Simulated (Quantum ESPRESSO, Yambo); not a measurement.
# SnTe (Fm-3m): G0W0 with Yambo, start to end, part 3 of 3

How does a plane-wave GW calculation on SnTe (Fm-3m) run from the first input to the gap?

Quantum ESPRESSO 7.5 and Yambo 5.3.0; PBE and many-body steps on it, plane waves. Known limits of the many-body steps: not at the basis limit; model gap, bands may invert with spin-orbit coupling; no spin-orbit coupling; coarse k mesh.

So far. Step 3 (Bands along the symmetry lines): The gap is 0.093 eV, as in the run before at this level. Step 4 (Empty states on the mesh, 4×4×4 mesh, 165 bands): On this mesh the gap is 0.093 eV.

The database entry behind the starting cell differs from later determinations by our own check (about 0.3 % short), so it need not match the best structure at ambient conditions.

**6. Screening and self-energy, 4×4×4 mesh, 165 bands, screening to 163.3 eV**

Now the one-shot GW correction: screening in the RPA, then the self-energy of the levels asked for.

This step: G0W0 on PBE, plane waves, norm-conserving pseudopotentials.

The input, gw1.in:

```
HF_and_locXC
gw0
dyson
ppa
em1d
rim_cut
RandQpts= 1000000
RandGvec= 1 RL
EXXRLvcs= 88 Ry
VXCRLvcs= 352 Ry
Chimod= "HARTREE"
% BndsRnXp
 1 | 165 |
%
NGsBlkXp= 12 Ry
% LongDrXp
 1 | 1 | 1 |
%
% GbndRnge
 1 | 165 |
%
DysSolver= "n"
ExtendOut
PPAPntXp= 27.21138 eV
% QPkrange
 3 | 3 | 22 | 25 |
 1 | 1 | 22 | 25 |
%
```

On the command line:

```console
OMP_NUM_THREADS=1 mpirun -n 4 yambo -F gw1.in -J gw1 -C gw1 > gw1.log
```

Log:

```text
 Yambo, version 5.3.0

 [02] CORE Variables Setup
 =========================

  [... cell, symmetries and grids as in the set-up ...]

  [02.05] Energies & Occupations
  ==============================

  [X] === General ===
  [X] Electronic Temperature                        :  0.000000  0.000000 [eV K]
  [X] Bosonic    Temperature                        :  0.000000  0.000000 [eV K]
  [X] Finite Temperature mode                       : no
  [X] El. density                                   :  0.73527E+24 [cm-3]
  [X] Fermi Level                                   :  11.48335 [eV]

  [X] === Gaps and Widths ===
  [X] Conduction Band Min                           :  0.093469 [eV]
  [X] Valence Band Max                              :  0.000000 [eV]
  [X] Filled Bands                                  :  23
  [X] Empty Bands                                   :   24  165
  [X] Direct Gap                                    :  0.093469 [eV]
  [X] Direct Gap localized at k                     :  3
  [X] Indirect Gap                                  :  0.093469 [eV]
  [X] Indirect Gap between kpts                     :  3  3
  [X] Last valence band width                       :  3.754438 [eV]
  [X] 1st conduction band width                     :  3.246796 [eV]

 [03] Transferred momenta grid and indexing
 ==========================================

 IBZ Q-points                                      :   8
 BZ  Q-points                                      :   64

 K/Q-points units:
 rlu = crystal or reduced units; cc = cartesian coordinates; iku = interal k-units

 Q [1]          [rlu]:  0.000000  0.000000  0.000000
 Q [2]          [rlu]:  0.78548E-18  0.78548E-18  0.25000
 Q [3]          [rlu]: -0.15710E-17 -0.15710E-17 -0.50000
 Q [4]          [rlu]:  0.24960E-17  0.25000      0.25000
 Q [5]          [rlu]:  0.87758E-16  0.25000      0.50000
 Q [6]          [rlu]: -0.15710E-17  0.25000     -0.25000
 Q [7]          [rlu]: -0.49919E-17 -0.50000     -0.50000
 Q [8]          [rlu]:  0.250000 -0.500000 -0.250000

 [04] Coloumb potential Random Integration (RIM)
 ===============================================

  [04.01] RIM initialization
  ==========================

  * Diagonal components only detected *

  8 x (sBL volume)        :  0.073441 [a.u.]
  sBZ random points       :  1000000
  Points outside the sBZ  :   7987327
  RL volume               :  0.587530 [a.u.]
  Integrated volume       :  0.588462 [a.u.]

  [04.02] RIM integrals
  =====================

  Gamma point sphere radius             :  0.075962 [a.u.]
  Points outside the sphere             :   799513
  [Int_sBZ(q=0) 1/q^2]*(Vol_sBZ)^(-1/3) =:  7.764325
                                 should be <:  7.795600

  Summary of Coulomb integrals for non-metallic bands |Q|[au] RIM/Bare

  Q [1] 0.100000E-4 0.995988 * Q [2] 0.228467 1.065884
  Q [4] 0.263811 1.064776 * Q [6] 0.373085 1.027759
  Q [5] 0.437481 1.020378 * Q [3] 0.456934 1.018308
  Q [7] 0.527622 1.014848 * Q [8] 0.589900 1.011804

 [05] Dipoles
 ============

  [05.01] Setup: observables and procedures
  =========================================

 [06] Dynamic Dielectric Matrix (PPA)
 ====================================

 [WR./gw1//ndb.pp]---------------------------------------------------------------
  Brillouin Zone Q/K grids (IBZ/BZ)                :    8   64    8   64
  RL vectors                                       :   7119 [WF]
  Coulomb cutoff potential                         : none
  Electronic Temperature                           :  0.000000 [K]
  Bosonic    Temperature                           :  0.000000 [K]
  PPA    diel. fun.  energies                      : Perdew, Burke & Ernzerhof(X)+Perdew, Burke & Ernzerhof(C)
  wavefunctions                                    : Perdew, Burke & Ernzerhof(X)+Perdew, Burke & Ernzerhof(C)
  Global Gauge                                     : length
  X matrix size                                    :   331
  X band range                                     :    1  165
  X e/h energy range                               : -1.000000 -1.000000 [eV]
  X Time ordering                                  : R
  X Hxc Kernel                                     : HARTREE
  X Drude frequency                                :  0.000000  0.000000
  X poles                                          :  100.0000 [o/o]
  RL vectors in the sum                            :   7119
  [r,Vnl] included                                 : yes
  Field direction                                  :  0.577350E-5  0.577350E-5  0.577350E-5
  BZ energy Double Grid                            : no
  BZ energy DbGd points                            : 0
  BZ Q point size factor                           : -1.000000
  X Optical Averaged directions                    : none

 [07] Local Exchange-Correlation + Non-Local Fock
 ================================================

 [VXC] Plane waves :   47183
 [EXS] Plane waves :   5985

 QP @ state[ 1 ] K range:  1  1
 QP @ state[ 1 ] b range:  22  25
 QP @ state[ 2 ] K range:  3  3
 QP @ state[ 2 ] b range:  22  25

 [xc] Functional : Perdew, Burke & Ernzerhof(X)+Perdew, Burke & Ernzerhof(C)
 [xc] LIBXC used to calculate xc functional
  PP Number of Atomic Species                      :  2
  NLCC RL compoments                               :   47183
  PP Number of Atomic Species                      :  2
  NLCC RL compoments                               :   47183

 [xc] E_xc :  -38.22813 [Ha]
      E_xc :  -76.45627 [Ry]

  Local XC kind (lXC) : Perdew, Burke & Ernzerhof(X)+Perdew, Burke & Ernzerhof(C)
  Non-Local XC kind (nlXC) : Hartree-Fock

  Corrections @ K [1] :  [eV]
 <22|nlXC|22> = -14.29186  0.40439E-17 <22|lXC|22> = -12.44775  0.38153E-19
 <23|nlXC|23> = -14.29177  0.15624E-16 <23|lXC|23> = -12.44775 -0.75527E-15
 <24|nlXC|24> = -7.136022  0.13702E-17 <24|lXC|24> = -11.81318 -0.58970E-16
 <25|nlXC|25> = -7.136206  0.40659E-17 <25|lXC|25> = -11.81318 -0.18882E-15

  Corrections @ K [3] :  [eV]
 <22|nlXC|22> = -14.32859  0.11456E-16 <22|lXC|22> = -12.65401 -0.35400E-16
 <23|nlXC|23> = -9.801042 -0.32489E-17 <23|lXC|23> = -10.69261 -0.14160E-15
 <24|nlXC|24> = -10.79424  0.25985E-18 <24|lXC|24> = -13.05654  0.11807E-15
 <25|nlXC|25> = -7.843475 -0.23816E-17 <25|lXC|25> = -10.89102 -0.94398E-16

 [08] Dyson equation: Newton solver
 ==================================

  [08.01] G0W0 (W PPA)
  ====================

  [  GW  ] Bands range     :    1  165
  [GW/PPA] G damping       :  0.100000 [eV]

  QP @ state[ 1 ] K range:  1  1
  QP @ state[ 1 ] b range:  22  25
  QP @ state[ 2 ] K range:  3  3
  QP @ state[ 2 ] b range:  22  25

   Sc/G bands                                       :    1  165
   Sc/G damping                                     :  0.100000 ev
   Sc bands terminator                              : no
   Sx RL components                                 :   5985

   QP @ state[ 1 ] K range                          :  1  1
   QP @ state[ 1 ] b range                          :  22  25
   QP @ state[ 2 ] K range                          :  3  3
   QP @ state[ 2 ] b range                          :  22  25
   GF energies kind                                 : Perdew, Burke & Ernzerhof(X)+Perdew, Burke & Ernzerhof(C)
   GF WF`s kind                                     : Perdew, Burke & Ernzerhof(X)+Perdew, Burke & Ernzerhof(C)
   Xs energies kind                                 : Perdew, Burke & Ernzerhof(X)+Perdew, Burke & Ernzerhof(C)
   Xs WF`s kind                                     : Perdew, Burke & Ernzerhof(X)+Perdew, Burke & Ernzerhof(C)

 [11] Game Over & Game summary
```

This step gave:

| Quantity | Value |
| --- | --- |
| G0W0 gap on the points computed | 0.1565 eV |
| starting gap on the mesh | 0.09347 eV |
| k of the valence top | 0, 0, -0.5 |
| k of the conduction bottom | 0, 0, -0.5 |
| least direct G0W0 gap on the computed points | 0.1565 eV |
| Z at the valence top | 0.7915 |
| Z at the conduction bottom | 0.7857 |

The gap on the mesh goes from 0.09 eV to 0.16 eV, a correction of +0.06 eV.

Limits: finite bands, cutoff and mesh; model gap, bands may invert with spin-orbit coupling; no spin-orbit coupling; coarse k mesh. v1 is the top filled band, c1 the lowest empty one. Levels before and after the correction, in eV, zero at the valence-band top of each column:

|  | conduction bottom | valence top |
| --- | --- | --- |
| Kohn-Sham | 0.09 | 0.00 |
| G0W0 | 0.16 | 0.00 |

|  | level | energy (eV) |
| --- | --- | --- |
| Kohn-Sham | (0 0 -0.5) v2 | -1.821 |
| Kohn-Sham | (0 0 -0.5) v1 | 0.000 |
| Kohn-Sham | (0 0 -0.5) c1 | 0.093 |
| Kohn-Sham | (0 0 -0.5) c2 | 0.357 |
| G0W0 | (0 0 -0.5) v2 | -2.008 |
| G0W0 | (0 0 -0.5) v1 | 0.000 |
| G0W0 | (0 0 -0.5) c1 | 0.156 |
| G0W0 | (0 0 -0.5) c2 | 0.332 |

**7. Where the time went**

Times are wall times on the hardware named with each run, good to a factor of about two.

| step | time | memory (GiB) |
| --- | --- | --- |
| ground state | 13 s | 0.37 |
| bands along the symmetry lines | 8.4 s | 0.3 |
| empty states on the mesh | 20 s | 0.56 |

**8. Outcome**

```json
{
 "PBE gap": "0.09 eV, direct",
 "G0W0 gap on the mesh": "0.16 eV",
 "GW settings": "4×4×4 mesh, 165 bands, screening to 163.3 eV, Godby-Needs plasmon pole",
 "known limits": "not at the basis limit; model gap, bands may invert with spin-orbit coupling; no spin-orbit coupling; coarse k mesh"
}
```

G0W0 moves the gap on the mesh from 0.09 eV to 0.16 eV (+0.06 eV), with Z of 0.79 and 0.79 at the edges. Only 2 of the mesh's irreducible points were corrected, so a valley elsewhere could overtake. The dearest step here is «screening and self-energy». Bands and cutoff are finite, so the gap is not at the basis limit. The miss can reach some tenths of an eV and take either sign; the mesh is an error of its own. In the G0W0 run levels were corrected at 2 k points alone, so a gap called «on the mesh» is the least over those, and an edge elsewhere would be missed. The 4×4×4 mesh is coarse for this cell, which bears on the long-range parts of exchange and screening. With atoms this heavy and so narrow a gap, spin-orbit coupling can invert the bands. These scalar-relativistic gaps are then model values, not to be set against experiment, and a spin-orbit change taken from DFT can't simply be added.

[Paths, hosts, dates, memory and timing lines, banners, echoed tables and standing remarks are left out of the program output.]

[Logs are printed without paths, hosts, clocks, repeated set-up lines and the standing remarks that a program may print on its own settings, such as how far it seeks lower states.]

[Runs of the session that timed out or met a known fault of the program may be left out.]

[Hosts, paths, dates, database ids (printed as entryN), source tags and the programs' standing remarks are cut or masked in the printed files.]
